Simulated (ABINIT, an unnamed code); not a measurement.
**How the form of the self-energy moves the gap of Ba2SrWO6 (R-3)**

Wanted: the gap of Ba2SrWO6 (R-3) under several approximations, with cost.

Main program and level: ABINIT 10.8.3; PBEsol and many-body steps on it, plane waves.

Report form: the programs' logs are mostly left out.

### Step 1. The starting structure

Symmetry: R-3, No. 148, trigonal system. The conventional cell has a = 6.218 Å, b = 6.218 Å, c = 14.905 Å, α = 90.00°, β = 90.00°, γ = 120.00°. Nearest to Ba lie 12 O at 2.75 to 3.50 Å. Nearest to Sr lie 6 O at 2.46 Å. W has 6 O at 1.97 Å nearest. Nearest to O lie 1 W at 1.97 Å and 1 Sr at 2.46 Å and 4 Ba at 2.75 to 3.50 Å. Farther neighbours and most contacts between anions are not listed.

The cell and positions are those that the Materials Project relaxed with its own functionals (PBE, PBE+U or r2SCAN), kept fixed. Spin-orbit coupling is left out unless a step names it.

### Step 2. Empty states on the mesh, 2×2×2 mesh, 468 bands

This step: ABINIT 10.8.3; DFT, PBEsol, plane waves, norm-conserving pseudopotentials.

The sums over transitions need many empty states on a uniform mesh; this step solves for them.

The input, run.abi:

```
acell 3*1.0 Angstrom
rprim 
  3.108866162398 1.794904715713 4.968253647208
  -3.108866162398 1.794904715713 4.968253647208
  0.000000000000 -3.589809431492 4.968253647184
ntypat 4
znucl 56 38 74 8
natom 10
typat 1 1 2 3 4 4 4 4 4 4
xred 
  0.746828000000 0.746828000000 0.746828000000
  0.253172000000 0.253172000000 0.253172000000
  0.000000000000 0.000000000000 0.000000000000
  0.500000000000 0.500000000000 0.500000000000
  0.782256000000 0.285898000000 0.660721000000
  0.714102000000 0.339279000000 0.217744000000
  0.285898000000 0.660721000000 0.782256000000
  0.660721000000 0.782256000000 0.285898000000
  0.339279000000 0.217744000000 0.714102000000
  0.217744000000 0.714102000000 0.339279000000
pp_dirpath "pseudos"
pseudos "Ba.upf, Sr.upf, W.upf, O.upf"
ecut 36
ngkpt 2 2 2
nshiftk 1
shiftk 0 0 0
kptopt 1
chksymbreak 0
iscf -2
irdden 1
istwfk *1
nband 468
nbdbuf 42
tolwfr 1e-09
nstep 60
prtvol 0
indata_prefix "in"
outdata_prefix "out"
tmpdata_prefix "tmp"
```

Launch:

```bash
> OMP_NUM_THREADS=2 mpirun -n 4 abinit run.abi > log
```

Elapsed: 4.4 min, on 4 MPI ranks of AMD EPYC 9R45, shared host; peak memory 0.83 GiB; 27 min of CPU time.

This step gave:

- gap: 2.840 eV
- k of the valence top: 0.5, 0.5, 0
- k of the conduction bottom: 0.5, 0.5, 0
- least direct gap: 2.840 eV
- k points computed: 4
- lowest point of the top converged band, above the valence top: 93.1786 eV

On this mesh the gap is 2.840 eV.

The density comes from a self-consistent run that is not shown.

### Step 3. Screening, 2×2×2 mesh, 197 bands, screening to 141.5 eV

The RPA dielectric matrix is built and inverted for each q.

This step: RPA screening on PBEsol, plane waves, norm-conserving pseudopotentials.

run.abi: that of step 2 with these lines changed.

```diff
@@ -28,10 +28,11 @@
 chksymbreak 0
-iscf -2
-irdden 1
 istwfk *1
-nband 468
-nbdbuf 42
-tolwfr 1e-09
-nstep 60
-prtvol 0
+occopt 1
+irdwfk 1
+optdriver 3
+nband 197
+ecuteps 5.2
+inclvkb 2
+awtr 1
+symchi 1
 indata_prefix "in"
```

Launch:

```bash
> OMP_NUM_THREADS=1 mpirun -n 8 abinit run.abi > log
```

Run time: 37 s. Hardware: 8 MPI ranks; peak memory 5.4 GiB; 4.9 min of CPU time.

Numbers from this step:

* ε∞ with local fields, on this mesh, along the program's q direction: 4.531
* the same without local fields: 5.403
* plasma frequency: 25.75 eV
* plane waves in the screening matrix: 621

Local fields lower ε∞ by 16 %. On a Γ-centred mesh this coarse the value itself is usually too large, while a short band sum pulls it down.

### Step 4. G0W0, Godby-Needs plasmon pole

The self-energy is evaluated for the states that the input lists, and the levels follow from it, in one-shot runs by the linearised quasiparticle equation.

This step: G0W0 on PBEsol, plane waves, norm-conserving pseudopotentials.

run.abi: that of step 3 with these lines changed.

```diff
@@ -31,8 +31,17 @@
 irdwfk 1
-optdriver 3
+optdriver 4
 nband 197
+gwcalctyp 0
+ecutsigx 36
+symsigma 1
+nkptgw 2
+kptgw 
+  0.5000000000 0.5000000000 0.0000000000
+  0.0000000000 0.0000000000 0.0000000000
+bdgw 
+  39 42
+  38 43
 ecuteps 5.2
-inclvkb 2
-awtr 1
-symchi 1
+irdscr 1
+ppmodel 1
 indata_prefix "in"
```

Run time: 18 s. Hardware: 8 MPI ranks; peak memory 3 GiB; 2.4 min of CPU time.

This step gave:

```yaml
g0w0_gap_on_the_points_computed: 4.5 eV
starting_gap_on_the_mesh: 2.840 eV
k_of_the_valence_top: 0.5, 0.5, 0
k_of_the_conduction_bottom: 0.5, 0.5, 0
z_at_the_valence_top: 0.77
z_at_the_conduction_bottom: 0.821
least_direct_g0w0_gap_on_the_computed_points: 4.5 eV
```

The gap on the mesh goes from 2.84 eV to 4.50 eV, a correction of +1.66 eV.

### Step 5. G0W0, von der Linden-Horsch plasmon pole

run.abi: that of step 4 with these lines changed.

```diff
@@ -45,3 +45,3 @@
 irdscr 1
-ppmodel 1
+ppmodel 3
 indata_prefix "in"
```

Wall time 9.7 s (8 MPI ranks); peak memory 2.7 GiB; 76 s of CPU time.

This step gave:

```yaml
g0w0_gap_on_the_points_computed: 4.601 eV
starting_gap_on_the_mesh: 2.840 eV
k_of_the_valence_top: 0.5, 0.5, 0
k_of_the_conduction_bottom: 0.5, 0.5, 0
z_at_the_valence_top: 0.845
z_at_the_conduction_bottom: 0.881
least_direct_g0w0_gap_on_the_computed_points: 4.601 eV
```

Against G0W0 in ABINIT (2×2×2 mesh, 197 bands, screening to 141.5 eV, Godby-Needs plasmon pole), the gap moves by +0.101 eV.

### Step 6. G0W0, Hybertsen-Louie plasmon pole

run.abi: that of step 5 with these lines changed.

```diff
@@ -45,3 +45,3 @@
 irdscr 1
-ppmodel 3
+ppmodel 2
 indata_prefix "in"
```

Run time: 18 s. Hardware: 8 MPI ranks; peak memory 2.9 GiB; 2.4 min of CPU time.

Numbers from this step:

```yaml
g0w0_gap_on_the_points_computed: 4.985 eV
starting_gap_on_the_mesh: 2.840 eV
k_of_the_valence_top: 0.5, 0.5, 0
k_of_the_conduction_bottom: 0.5, 0.5, 0
least_direct_g0w0_gap_on_the_computed_points: 4.985 eV
```

Against G0W0 in ABINIT (2×2×2 mesh, 197 bands, screening to 141.5 eV, Godby-Needs plasmon pole), the gap moves by +0.485 eV.

### Step 7. One-shot Hartree-Fock

This step: one-shot Hartree-Fock on PBEsol, plane waves, norm-conserving pseudopotentials.

run.abi: that of step 6 with these lines changed.

```diff
@@ -32,4 +32,4 @@
 optdriver 4
-nband 197
-gwcalctyp 0
+nband 44
+gwcalctyp 5
 ecutsigx 36
@@ -43,5 +43,4 @@
   38 43
-ecuteps 5.2
-irdscr 1
-ppmodel 2
+ixc_sigma 40
+fftgw 31
 indata_prefix "in"
```

The job ended after 3.4 s (8 MPI ranks; peak memory 1.9 GiB).

Numbers from this step:

```yaml
quasiparticle_gap_on_the_points_computed: 12.94 eV
starting_gap_on_the_mesh: 2.840 eV
k_of_the_valence_top: 0.5, 0.5, 0
k_of_the_conduction_bottom: 0.5, 0.5, 0
least_direct_quasiparticle_gap_on_the_computed_points: 12.94 eV
```

Against G0W0 in ABINIT (2×2×2 mesh, 197 bands, screening to 141.5 eV, Godby-Needs plasmon pole), the gap moves by +8.444 eV.

### Step 8. Screening, 2×2×2 mesh, 197 bands, screening to 141.5 eV

This step: RPA screening on PBEsol, plane waves, norm-conserving pseudopotentials.

run.abi: that of step 7 with these lines changed.

```diff
@@ -31,16 +31,14 @@
 irdwfk 1
-optdriver 4
-nband 44
-gwcalctyp 5
-ecutsigx 36
-symsigma 1
-nkptgw 2
-kptgw 
-  0.5000000000 0.5000000000 0.0000000000
-  0.0000000000 0.0000000000 0.0000000000
-bdgw 
-  39 42
-  38 43
-ixc_sigma 40
-fftgw 31
+optdriver 3
+nband 197
+ecuteps 5.2
+inclvkb 2
+awtr 1
+symchi 1
+gwcalctyp 2
+nfreqre 16
+freqremax 40 eV
+nfreqim 8
+spmeth 1
+nomegasf 120
 indata_prefix "in"
```

Run time: 55 s. Hardware: 8 MPI ranks; peak memory 10 GiB; 7.4 min of CPU time.

Numbers from this step:

```yaml
eps_infinity_with_local_fields_on_this_mesh_along_the_program_s_q_direction: 4.566
the_same_without_local_fields: 5.457
plasma_frequency: 25.75 eV
plane_waves_in_the_screening_matrix: 621
```

### Step 9. G0W0, contour deformation

This step: G0W0 on PBEsol, plane waves, norm-conserving pseudopotentials.

run.abi: that of step 8 with these lines changed.

```diff
@@ -31,14 +31,17 @@
 irdwfk 1
-optdriver 3
+optdriver 4
 nband 197
+gwcalctyp 2
+ecutsigx 36
+symsigma 1
+nkptgw 2
+kptgw 
+  0.5000000000 0.5000000000 0.0000000000
+  0.0000000000 0.0000000000 0.0000000000
+bdgw 
+  39 42
+  38 43
 ecuteps 5.2
-inclvkb 2
-awtr 1
-symchi 1
-gwcalctyp 2
-nfreqre 16
-freqremax 40 eV
-nfreqim 8
-spmeth 1
-nomegasf 120
+irdscr 1
+gwmem 01
 indata_prefix "in"
```

It took 13 s on 8 MPI ranks; peak memory 3.3 GiB.

This step gave:

- G0W0 gap on the points computed: 4.467 eV
- starting gap on the mesh: 2.840 eV
- k of the valence top: 0.5, 0.5, 0
- k of the conduction bottom: 0.5, 0.5, 0
- least direct G0W0 gap on the computed points: 4.467 eV

Against G0W0 in ABINIT (2×2×2 mesh, 197 bands, screening to 141.5 eV, Godby-Needs plasmon pole), the gap moves by −0.033 eV.

### Step 10. The runs together

Times are wall times on 8 MPI ranks of AMD EPYC 9R45, shared host, good to a factor of about two. A run's time includes the screening step that it read.

```csv
run,mesh,bands,screening cutoff (eV),DFT gap (eV),gap on the mesh (eV),direct (eV),ε∞ used,time
"G0W0, Godby-Needs plasmon pole",2×2×2,197,141.5,2.840,4.500,4.500,4.53,56 s
"G0W0, von der Linden-Horsch plasmon pole",2×2×2,197,141.5,2.840,4.601,4.601,4.53,47 s
"G0W0, Hybertsen-Louie plasmon pole",2×2×2,197,141.5,2.840,4.985,4.985,4.53,56 s
one-shot Hartree-Fock,2×2×2,-,-,2.840,12.944,12.944,-,3.4 s
"G0W0, contour deformation",2×2×2,197,141.5,2.840,4.467,4.467,4.57,68 s
```

### Step 11. Outcome

| Item | Value |
| --- | --- |
| G0W0, Godby-Needs plasmon pole | 4.500 eV |
| G0W0, von der Linden-Horsch plasmon pole | 4.601 eV |
| G0W0, Hybertsen-Louie plasmon pole | 4.985 eV |
| one-shot Hartree-Fock | 12.944 eV |
| G0W0, contour deformation | 4.467 eV |
| known limits | not at the basis limit; no spin-orbit coupling; coarse k mesh |

What this shows: G0W0, von der Linden-Horsch plasmon pole: +0.101 eV against G0W0, Godby-Needs plasmon pole. G0W0, Hybertsen-Louie plasmon pole: +0.485 eV against G0W0, Godby-Needs plasmon pole. One-shot Hartree-Fock: +8.444 eV against G0W0, Godby-Needs plasmon pole. G0W0, contour deformation: −0.033 eV against G0W0, Godby-Needs plasmon pole. Bare exchange alone opens the gap to 12.94 eV; against G0W0, correlation takes back 8.44 eV. Bands and cutoff are finite, so the gap is not at the basis limit. The miss can reach some tenths of an eV and take either sign; the mesh is an error of its own. In the G0W0 runs levels were corrected at 2 k points alone, so a gap called «on the mesh» is the least over those, and an edge elsewhere would be missed. The 2×2×2 mesh is coarse for this cell, which bears on the long-range parts of exchange and screening. The many-body steps are scalar-relativistic: spin-orbit coupling is not in them.

[Paths, hosts, dates, memory and timing lines, banners, echoed tables and standing remarks are left out of the program output.]

[Logs are printed without paths, hosts, clocks, repeated set-up lines and the standing remarks that a program may print on its own settings, such as how far it seeks lower states.]

[Runs of the session that timed out or met a known fault of the program may be left out.]

[Hosts, paths, dates, database ids (printed as entryN), source tags and the programs' standing remarks are cut or masked in the printed files.]

[G0W0 gaps are taken among the corrected bands and points alone; a level outside them can change the order at an edge.]

[Where the unnamed code stands beside ABINIT at settings called matched, ABINIT's density can come from a denser mesh and the files from another edition; pairs whose starting gaps differed by over 0.03 eV were left out, so agreement reads better than it is.]
